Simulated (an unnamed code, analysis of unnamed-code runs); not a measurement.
## Sr_i (6-fold void) (+2) in a 56-atom cell of SrAl2S4 (Cccm)

Aim: the structure, spin and electronic states of Sr_i (6-fold void) in SrAl2S4 (Cccm) with charge +2. The model is a cell of 56 host atoms with 1 Sr put in.

Calculated with the unnamed code; plane-wave PAW DFT, PBEsol; relaxation and single points of a defect supercell at fixed charge in a uniform background.

## Step 1: Starting point

The cell holds 57 atoms: 9 Sr, 16 Al and 32 S. Cell: a = 14.695 Å, b = 11.978 Å, c = 11.937 Å, α = 75.8°, β = 52.2°, γ = 52.0°. It derives from SrAl2S4 (space group Cccm). Nearest the centre at fractional (0.111, 0.111, 0.889): Sr57 at 0.00 Å, S30 at 2.94 Å, S27 at 2.94 Å, Sr3 at 2.97 Å, Sr2 at 2.97 Å, S46 at 3.04 Å, S45 at 3.04 Å, S44 at 3.21 Å. The cell carries charge +2.

Known beforehand: the electronic dielectric constant, (5.15, 4.65, 4.64), and the static one, (9.32, 8.46, 7.92), from a response run on this crystal (DFPT, PBEsol) at that run's own cell.

The cell's shortest repeat is 11.8 Å.

## Step 2: Geometry, PBEsol

Random displacements of about 0.05 Å break the site symmetry at the start, so that the relaxation can reach a distorted minimum if there is one. Forces are taken at the zone centre alone. The cell holds 2 electrons fewer than the neutral one, with a uniform background that keeps it neutral on the whole.

Input file qp2.relax_smeared/input.yaml:

```yaml
crystal:
  lattice:
    - [0.0, 10.36681709, 10.41477452]
    - [5.91708563, 0.0, 10.41477452]
    - [5.91708563, 10.36681709, 0.0]
  atoms:
    - { symbol: Sr, position: [0.375, 0.875, 0.125] }
    - { symbol: Sr, position: [0.375, 0.875, 0.625] }
    - { symbol: Sr, position: [0.875, 0.375, 0.125] }
    - { symbol: Sr, position: [0.875, 0.375, 0.625] }
    - { symbol: Sr, position: [0.125, 0.625, 0.375] }
    - { symbol: Sr, position: [0.125, 0.625, 0.875] }
    - { symbol: Sr, position: [0.625, 0.125, 0.375] }
    - { symbol: Sr, position: [0.625, 0.125, 0.875] }
    - { symbol: Al, position: [0.11860939, 0.88139061, 0.11981368] }
    - { symbol: Al, position: [0.11860939, 0.88139061, 0.61981368] }
    - { symbol: Al, position: [0.61860939, 0.38139061, 0.11981368] }
    - { symbol: Al, position: [0.61860939, 0.38139061, 0.61981368] }
    - { symbol: Al, position: [0.38139061, 0.61860939, 0.38018632] }
    - { symbol: Al, position: [0.38139061, 0.61860939, 0.88018632] }
    - { symbol: Al, position: [0.88139061, 0.11860939, 0.38018632] }
    - { symbol: Al, position: [0.88139061, 0.11860939, 0.88018632] }
    - { symbol: Al, position: [0.36981368, 0.13018632, 0.36860939] }
    - { symbol: Al, position: [0.36981368, 0.13018632, 0.86860939] }
    - { symbol: Al, position: [0.86981368, 0.63018632, 0.36860939] }
    - { symbol: Al, position: [0.86981368, 0.63018632, 0.86860939] }
    - { symbol: Al, position: [0.13018632, 0.36981368, 0.13139061] }
    - { symbol: Al, position: [0.13018632, 0.36981368, 0.63139061] }
    - { symbol: Al, position: [0.63018632, 0.86981368, 0.13139061] }
    - { symbol: Al, position: [0.63018632, 0.86981368, 0.63139061] }
    - { symbol: S, position: [0.32363615, 0.67636385, 0.09106717] }
    - { symbol: S, position: [0.32363615, 0.67636385, 0.59106717] }
    - { symbol: S, position: [0.82363615, 0.17636385, 0.09106717] }
    - { symbol: S, position: [0.82363615, 0.17636385, 0.59106717] }
    - { symbol: S, position: [0.17636385, 0.82363615, 0.40893283] }
    - { symbol: S, position: [0.17636385, 0.82363615, 0.90893283] }
    - { symbol: S, position: [0.67636385, 0.32363615, 0.40893283] }
    - { symbol: S, position: [0.67636385, 0.32363615, 0.90893283] }
    - { symbol: S, position: [0.34106717, 0.15893283, 0.07363615] }
    - { symbol: S, position: [0.34106717, 0.15893283, 0.57363615] }
    - { symbol: S, position: [0.84106717, 0.65893283, 0.07363615] }
    - { symbol: S, position: [0.84106717, 0.65893283, 0.57363615] }
    - { symbol: S, position: [0.15893283, 0.34106717, 0.42636385] }
    - { symbol: S, position: [0.15893283, 0.34106717, 0.92636385] }
    - { symbol: S, position: [0.65893283, 0.84106717, 0.42636385] }
    - { symbol: S, position: [0.65893283, 0.84106717, 0.92636385] }
    - { symbol: S, position: [0.41743096, 0.91743096, 0.33256904] }
    - { symbol: S, position: [0.41743096, 0.91743096, 0.83256904] }
    - { symbol: S, position: [0.91743096, 0.41743096, 0.33256904] }
    - { symbol: S, position: [0.91743096, 0.41743096, 0.83256904] }
    - { symbol: S, position: [0.08256904, 0.08256904, 0.16743096] }
    - { symbol: S, position: [0.08256904, 0.08256904, 0.66743096] }
    - { symbol: S, position: [0.58256904, 0.58256904, 0.16743096] }
    - { symbol: S, position: [0.58256904, 0.58256904, 0.66743096] }
    - { symbol: S, position: [0.08256904, 0.58256904, 0.16743096] }
    - { symbol: S, position: [0.08256904, 0.58256904, 0.66743096] }
    - { symbol: S, position: [0.58256904, 0.08256904, 0.16743096] }
    - { symbol: S, position: [0.58256904, 0.08256904, 0.66743096] }
    - { symbol: S, position: [0.41743096, 0.41743096, 0.33256904] }
    - { symbol: S, position: [0.41743096, 0.41743096, 0.83256904] }
    - { symbol: S, position: [0.91743096, 0.91743096, 0.33256904] }
    - { symbol: S, position: [0.91743096, 0.91743096, 0.83256904] }
    - { symbol: Sr, position: [0.110877, 0.110877, 0.889123] }
  host:
    repeats: [1, 1, 1]
    atoms:
      - { symbol: Sr, position: [0.375, 0.875, 0.125] }
      - { symbol: Sr, position: [0.375, 0.875, 0.625] }
      # ... 54 more atoms of the perfect host
total_charge: 2
basis:
  ecutwfc: 420
  xc_grid: 2
hamiltonian:
  xc: pbesol
kpoints:
  mp_grid: { grid: [1, 1, 1] }
scf:
  occupations: { method: fermi_dirac, width: 0.01 }
  max_iter: 80
output:
  forces: true
  charged_corrections:
    epsilon: [5.15, 4.65, 4.64]
    static_epsilon: [9.32, 8.46, 7.92]
    defect_position: [0.110877, 0.110877, 0.889123]
relax:
  f_tol: 0.01
  max_steps: 80
  random_displacement: { amplitude: 0.05, seed: 4939 }
checkpoint:
  write: "../qp2.relax_smeared.run"
  compress: false
  write_wavefunctions: true
  write_every: 100000
```

The run is started by

```
$ dft run input.yaml --threads 4 --pin off --max-ram 7536MiB --backend cpu --events-out ev --progress --plain --runs-dir out
```

Numbers of over 12 decimals in the logs are rounded to 6 here.

Output:

```text
[... repeated set-up lines and file paths are left out, and long positions are rounded to six places ...]
Engine: dft, aarch64-unknown-linux-gnu
Pseudopotentials: kind: paw
Pseudopotential: Sr, paw, valence charge 10, recommended cutoff 420 eV (normal), Sr.paw
Pseudopotential: Al, paw, valence charge 3, recommended cutoff 420 eV (normal), Al.paw
Pseudopotential: S, paw, valence charge 6, recommended cutoff 420 eV (normal), S.paw
Functional definition: PBEsol
  exchange = pbesol_x
  correlation = pbesol_c
Crystal: 57 atoms, lattice volume = 1277.713 Å³
Basis set: ecut = 420 eV, 24919 PW (Γ), exchange–correlation on 200×162×160 points (8 copies of the dense FFT grid, shifted against one another)
Bands: 221, of which v1, the nominal top of the filled ones, is band 164 counted from 1 (163 counted from 0)
Symmetry: 1 space group operations
k-points: 1
Non-local potential: Sr, projectors of the file, l = 0: 3, l = 1: 2, l = 2: 2
Non-local potential: Al, projectors of the file, l = 0: 2, l = 1: 2, l = 2: 1
Non-local potential: S, projectors of the file, l = 0: 2, l = 1: 2, l = 2: 2
PAW form: soft (Blöchl's): semilocal exchange-correlation on the pseudo side does not see the compensation charge
PAW frozen core: Sr, regenerated for the run's functional, and the local potential with it (the file was generated under x = pbe(κ = 0.804, μ = 0.219515), c = pbe(β = 0.066725))
PAW frozen core: Al, regenerated for the run's functional, and the local potential with it (the file was generated under x = pbe(κ = 0.804, μ = 0.219515), c = pbe(β = 0.066725))
PAW frozen core: S, regenerated for the run's functional, and the local potential with it (the file was generated under x = pbe(κ = 0.804, μ = 0.219515), c = pbe(β = 0.066725))
PAW one-centre angular grid: Sr, 110 points (default); XC on 64 Gauss nodes
PAW one-centre angular grid: Al, 110 points (default); XC on 64 Gauss nodes
PAW one-centre angular grid: S, 110 points (default); XC on 64 Gauss nodes
Initial density: superposition of atomic densities (neutral atoms scaled as one to the charged cell's electrons: chi_scale 0, normalization atom), corrected by the library's trained network
Initial wavefunctions: pseudopotential atomic-orbital guess
Functional: x = pbesol(κ = 0.804, μ = 0.123457), c = pbesol(β = 0.046)
SCF iter   1: F=—  HF=-68235.092305 eV  |F-HF|=—  |Δ(HF+E_count)|=         —  Δρ=3.91e-3  dr2=4.06e-1  ethr=1.77e-3  ⟨swp⟩=10.0  Hψ=1303  notcnv=0  defer=32
preconditioner: auto → Resta (q_TF=auto, 2.175 Å⁻¹)  ε∞=3.5  [insulator: Δε(μ)=2.624 eV  Ē_g=11.488 eV  σ=0.010 eV  W_gap=1.00  n_scr=192 (ndim 8)  ℏωp=18.3 eV  f_vac=0.031  D(μ)=0.00/eV (n_scr^D=0)  ε∞_Penn≈3.5]
SCF iter   2: F=—  HF=-68234.971700 eV  |F-HF|=—  |Δ(HF+E_count)|=   1.21e-1  Δρ=1.71e-3  dr2=8.93e-2  ethr=1.24e-4  ⟨swp⟩=4.0  Hψ=433  notcnv=0  defer=50
SCF iter   3: F=—  HF=-68234.943699 eV  |F-HF|=—  |Δ(HF+E_count)|=   2.80e-2  Δρ=4.62e-4  dr2=4.24e-3  ethr=2.72e-5  ⟨swp⟩=4.0  Hψ=347  notcnv=0  defer=50
SCF iter   4: F=—  HF=-68234.943627 eV  |F-HF|=—  |Δ(HF+E_count)|=   7.14e-5  Δρ=1.41e-4  dr2=6.94e-4  ethr=1.29e-6  ⟨swp⟩=3.0  Hψ=331  notcnv=0  defer=50
SCF iter   5: F=—  HF=-68234.944999 eV  |F-HF|=—  |Δ(HF+E_count)|=   1.37e-3  Δρ=4.54e-5  dr2=5.90e-5  ethr=2.12e-7  ⟨swp⟩=2.0  Hψ=314  notcnv=0  defer=50
SCF iter   6: F=—  HF=-68234.945072 eV  |F-HF|=—  |Δ(HF+E_count)|=   7.32e-5  Δρ=1.94e-5  dr2=1.48e-5  ethr=1.80e-8  ⟨swp⟩=2.0  Hψ=259  notcnv=0  defer=50
SCF iter   7: F=—  HF=-68234.945100 eV  |F-HF|=—  |Δ(HF+E_count)|=   2.80e-5  Δρ=8.54e-6  dr2=2.57e-6  ethr=4.51e-9  ⟨swp⟩=2.0  Hψ=313  notcnv=0  defer=50
SCF iter   8: F=-68234.945104 eV  HF=-68234.945104 eV  |F-HF|=3.40e-7  |Δ(HF+E_count)|=   3.89e-6  Δρ=2.64e-6  dr2=1.62e-7  ethr=7.62e-10  ⟨swp⟩=4.0  Hψ=703  notcnv=0
SCF 1 converged in 8 iterations: F = -68234.945104 eV  dr2 = 1.62e-7
  greatest PAW one-centre occupation: 0.986 electrons in one spin orbital (limit 2), on the Sr atom at site 4 (counted from 0), in its partial waves of l = 0
relax step   1: F+E_penalty+E_count = -68234.94510407 eV  Δ(F+E_penalty+E_count) = +0.000e0 eV  max|allowed force component| = 2.521e0 eV/Å  Δτ_max = 0.0000 Å  (8 SCF iters, dr2 threshold 2.50e-6 eV, accepted)
[... the SCF cycles and remarks between the steps are left out from here to the last step ...]
relax step   2: F+E_penalty+E_count = -68236.40088545 eV  Δ(F+E_penalty+E_count) = -1.456e0 eV  max|allowed force component| = 1.292e0 eV/Å  Δτ_max = 0.1992 Å  (6 SCF iters, dr2 threshold 1.00e-4 eV, accepted)
relax step   3: F+E_penalty+E_count = -68237.08070278 eV  Δ(F+E_penalty+E_count) = -6.798e-1 eV  max|allowed force component| = 4.340e-1 eV/Å  Δτ_max = 0.1985 Å  (6 SCF iters, dr2 threshold 1.00e-4 eV, accepted)
relax step   4: F+E_penalty+E_count = -68237.25470988 eV  Δ(F+E_penalty+E_count) = -1.740e-1 eV  max|allowed force component| = 9.705e-2 eV/Å  Δτ_max = 0.1545 Å  (5 SCF iters, dr2 threshold 2.13e-5 eV, accepted)
relax step   5: F+E_penalty+E_count = -68237.26169815 eV  Δ(F+E_penalty+E_count) = -6.988e-3 eV  max|allowed force component| = 2.330e-2 eV/Å  Δτ_max = 0.0250 Å  (6 SCF iters, dr2 threshold 5.89e-7 eV, accepted)
SCF iter   1: F=—  HF=-68237.261197 eV  |F-HF|=—  |Δ(HF+E_count)|=         —  Δρ=1.59e-4  dr2=6.63e-4  ethr=1.51e-6  ⟨swp⟩=6.0  Hψ=744  notcnv=0  defer=51
SCF iter   2: F=—  HF=-68237.260998 eV  |F-HF|=—  |Δ(HF+E_count)|=   1.98e-4  Δρ=7.68e-5  dr2=1.01e-4  ethr=2.02e-7  ⟨swp⟩=3.0  Hψ=359  notcnv=0  defer=51
SCF iter   3: F=—  HF=-68237.260950 eV  |F-HF|=—  |Δ(HF+E_count)|=   4.87e-5  Δρ=1.93e-5  dr2=4.69e-6  ethr=3.07e-8  ⟨swp⟩=2.0  Hψ=312  notcnv=0  defer=51
SCF iter   4: F=—  HF=-68237.262217 eV  |F-HF|=—  |Δ(HF+E_count)|=   1.27e-3  Δρ=4.50e-6  dr2=4.16e-7  ethr=1.43e-9  ⟨swp⟩=2.0  Hψ=300  notcnv=0  defer=51
SCF iter   5: F=-68237.262217 eV  HF=-68237.262217 eV  |F-HF|=4.43e-8  |Δ(HF+E_count)|=   1.49e-7  Δρ=1.43e-6  dr2=3.23e-8  ethr=3.05e-11  ⟨swp⟩=5.0  Hψ=768  notcnv=0
SCF 6 converged in 5 iterations: F = -68237.262217 eV  dr2 = 3.23e-8
relax step   6: F+E_penalty+E_count = -68237.26221676 eV  Δ(F+E_penalty+E_count) = -5.186e-4 eV  max|allowed force component| = 2.287e-3 eV/Å  Δτ_max = 0.0044 Å  (5 SCF iters, accepted)
NSCF: frozen V_eff on 1 k-points
the band table was solved once a step of the walk had ended and its energy, with any forces and stress, was formed, with the checks that follow a solve (1133 applications of the Hamiltonian). They found nothing against the state; [...]
SCF converged after 5 iterations
Free energy (F): -68237.262217 eV
Harris-Foulkes:  -68237.262217 eV  (|F-HF|=4.43e-8)
Internal energy: -68237.262217 eV  (E = F + TS)
E sigma→0 (E₀):  -68237.262217 eV
Fermi energy:    6.323496 eV
--- Per-component energies (eV) ---
  E_band       = -1004.411233
  E_kinetic    = 6010.333848
  E_local      = -10770.300879  (includes V_loc(G=0)·N_el)
  E_nonlocal   = 2901.356377
  E_hartree    = 3086.625597
  E_xc         = -5258.748745
  E_vxc        = -4726.132684  (∫ρ·V_xc dr)
  E_paw        = -49770.873249  (= ΣΔE_a)
  E_vpaw       = -592.919493  (= ΣTr[D̂ρ^β])
  E_aug_tail   = 0.000001  (compensation charges beyond the density's cutoff)
  E_ewald      = -14439.152896
  E_core_change = 3.497729  (= ΣΔE_core)
  E_smearing   = -0.000000  (= −TS)
  E_closure    = 0.000000  (closes the sum)
  E_deformation_potential = 25.419147  (in the stress; not in F)
  Σ components = -68237.262217   (vs F -68237.262217, Δ=0.00e0)
--- Forces (eV/Å), atoms counted from 1 ---
  atom   1  Sr     0.00003191    -0.00049414     0.00021093
  atom   2  Sr    -0.00134730     0.00009234    -0.00013695
  atom   3  Sr     0.00107122    -0.00009663    -0.00013383
  [... 12 atoms left out ...]
  atom  16  Al     0.00066986     0.00027800    -0.00137764
  [... 10 atoms left out ...]
  atom  27  S     -0.00017874    -0.00043064    -0.00032131
  [... 2 atoms left out ...]
  atom  30  S      0.00017313     0.00036974    -0.00037635
  [... 11 atoms left out ...]
  atom  42  S      0.00004139    -0.00065862    -0.00041556
  [... 1 atom left out ...]
  atom  44  S      0.00035234     0.00065757    -0.00030027
  atom  45  S      0.00023464    -0.00070870     0.00057000
  atom  46  S     -0.00023075     0.00071936     0.00094808
  [... 10 atoms left out ...]
  atom  57  Sr     0.00028267    -0.00002357    -0.00004124
  max |Σ_I F_I| component: 1.82e-5 eV/Å
--- Charged-cell corrections in eV (Makov–Payne, q = +2.000 e, ε = [9.320, 8.460, 7.920]) ---
  F (periodic)     = -68237.262217  (uncorrected; the corrections below are reported, never added to it)
  E_corr1          = +0.892876  (monopole, q²α_M/2ε̄L, of the cell on which ε is isotropic)
  F Makov-Payne    = -68236.369341  (F + E_corr1; no measured alignment; for a localised charge, not one spread in a band: unchecked)
  no potential alignment in this run, which stands beside a crystal: run the host's input off dft write-host-input, and read the two finished runs by dft place-levels (neither reads a slab, a wire or a sheet, whose cell leaves a vacuum)
--- Band table (eV) ---
  k-point 0: bands = ["-28.9515", "-28.9095", "-28.9009", "-28.6814", [... 213 left out ...] "10.9659", "10.9851", "10.9862", "10.9931"]
--- Relaxed structure (6 steps of the walk, 6 accepted, 0 SCFs on fresh bases) ---
  F+E_penalty+E_count = -68237.26221676 eV   max|allowed force component| = 2.287e-3 eV/Å
  atoms:
    - { symbol: Sr, position: [0.372357, 0.876960, 0.123628] }
    - { symbol: Sr, position: [0.422730, 0.826594, 0.577048] }
    - { symbol: Sr, position: [0.825769, 0.423553, 0.174014] }
    [... 12 atoms left out ...]
    - { symbol: Al, position: [0.877424, 0.118188, 0.882065] }
    [... 10 atoms left out ...]
    - { symbol: S, position: [0.827360, 0.183037, 0.087317] }
    [... 2 atoms left out ...]
    - { symbol: S, position: [0.182226, 0.828172, 0.902651] }
    [... 11 atoms left out ...]
    - { symbol: S, position: [0.413013, 0.922004, 0.827432] }
    [... 1 atom left out ...]
    - { symbol: S, position: [0.921195, 0.413824, 0.837915] }
    - { symbol: S, position: [0.076158, 0.087454, 0.164290] }
    - { symbol: S, position: [0.086628, 0.076981, 0.672469] }
    [... 10 atoms left out ...]
    - { symbol: Sr, position: [0.124249, 0.125061, 0.875526] }
```

Elapsed: 34 s, on 4 threads of Arm Neoverse V2, shared host; peak memory 1.4 GiB; 2.1 min of CPU time.

Relaxation path:

| step | energy less that of the first step (eV) | largest force component (eV/Å) |
| --- | --- | --- |
| 1 | 0.0000 | 2.5207 |
| 2 | -1.4558 | 1.2917 |
| 3 | -2.1356 | 0.4340 |
| 4 | -2.3096 | 0.0971 |
| 5 | -2.3166 | 0.0233 |
| 6 | -2.3171 | 0.0023 |

The atoms that moved most (Å, from the sites as typed, ahead of the random displacement, the mean shift of all atoms taken out):

| atom | dx | dy | dz | length |
| --- | --- | --- | --- | --- |
| Sr3 | 0.574 | 0.000 | -0.005 | 0.574 |
| Sr2 | -0.574 | 0.000 | -0.005 | 0.574 |
| Sr57 | 0.000 | 0.000 | 0.289 | 0.289 |
| S38 | 0.014 | -0.002 | -0.121 | 0.121 |
| S34 | -0.014 | 0.002 | -0.121 | 0.121 |
| S30 | -0.014 | -0.002 | 0.110 | 0.111 |
| S27 | 0.014 | 0.002 | 0.110 | 0.111 |
| S45 | 0.007 | -0.097 | -0.014 | 0.098 |

The largest force component ends at 0.0023 eV/Å, within the tolerance of 0.01 eV/Å. The energy fell by 2.32 eV, counted from the randomly displaced start.

Neighbours of Sr57 at the end:

| atom | distance (Å) |
| --- | --- |
| S44 | 3.038 |
| S42 | 3.038 |
| S45 | 3.038 |
| S46 | 3.038 |
| S30 | 3.085 |
| S27 | 3.085 |
| S38 | 3.085 |
| S34 | 3.085 |

[end of part 1 of 2]

[Logs are printed without paths, hosts, clocks, repeated set-up lines and the standing remarks that a program may print on its own settings, such as how far it seeks lower states.]

[Hosts, paths, dates, database ids (printed as entryN), source tags and the programs' standing remarks are cut or masked in the printed files.]

[A defect's name tells the site on which it was built; relaxed atoms can leave that site.]

[For some hosts the program warned that the k-mesh of the response run may be too coarse for force constants and the static dielectric constant; such warnings are not shown here.]
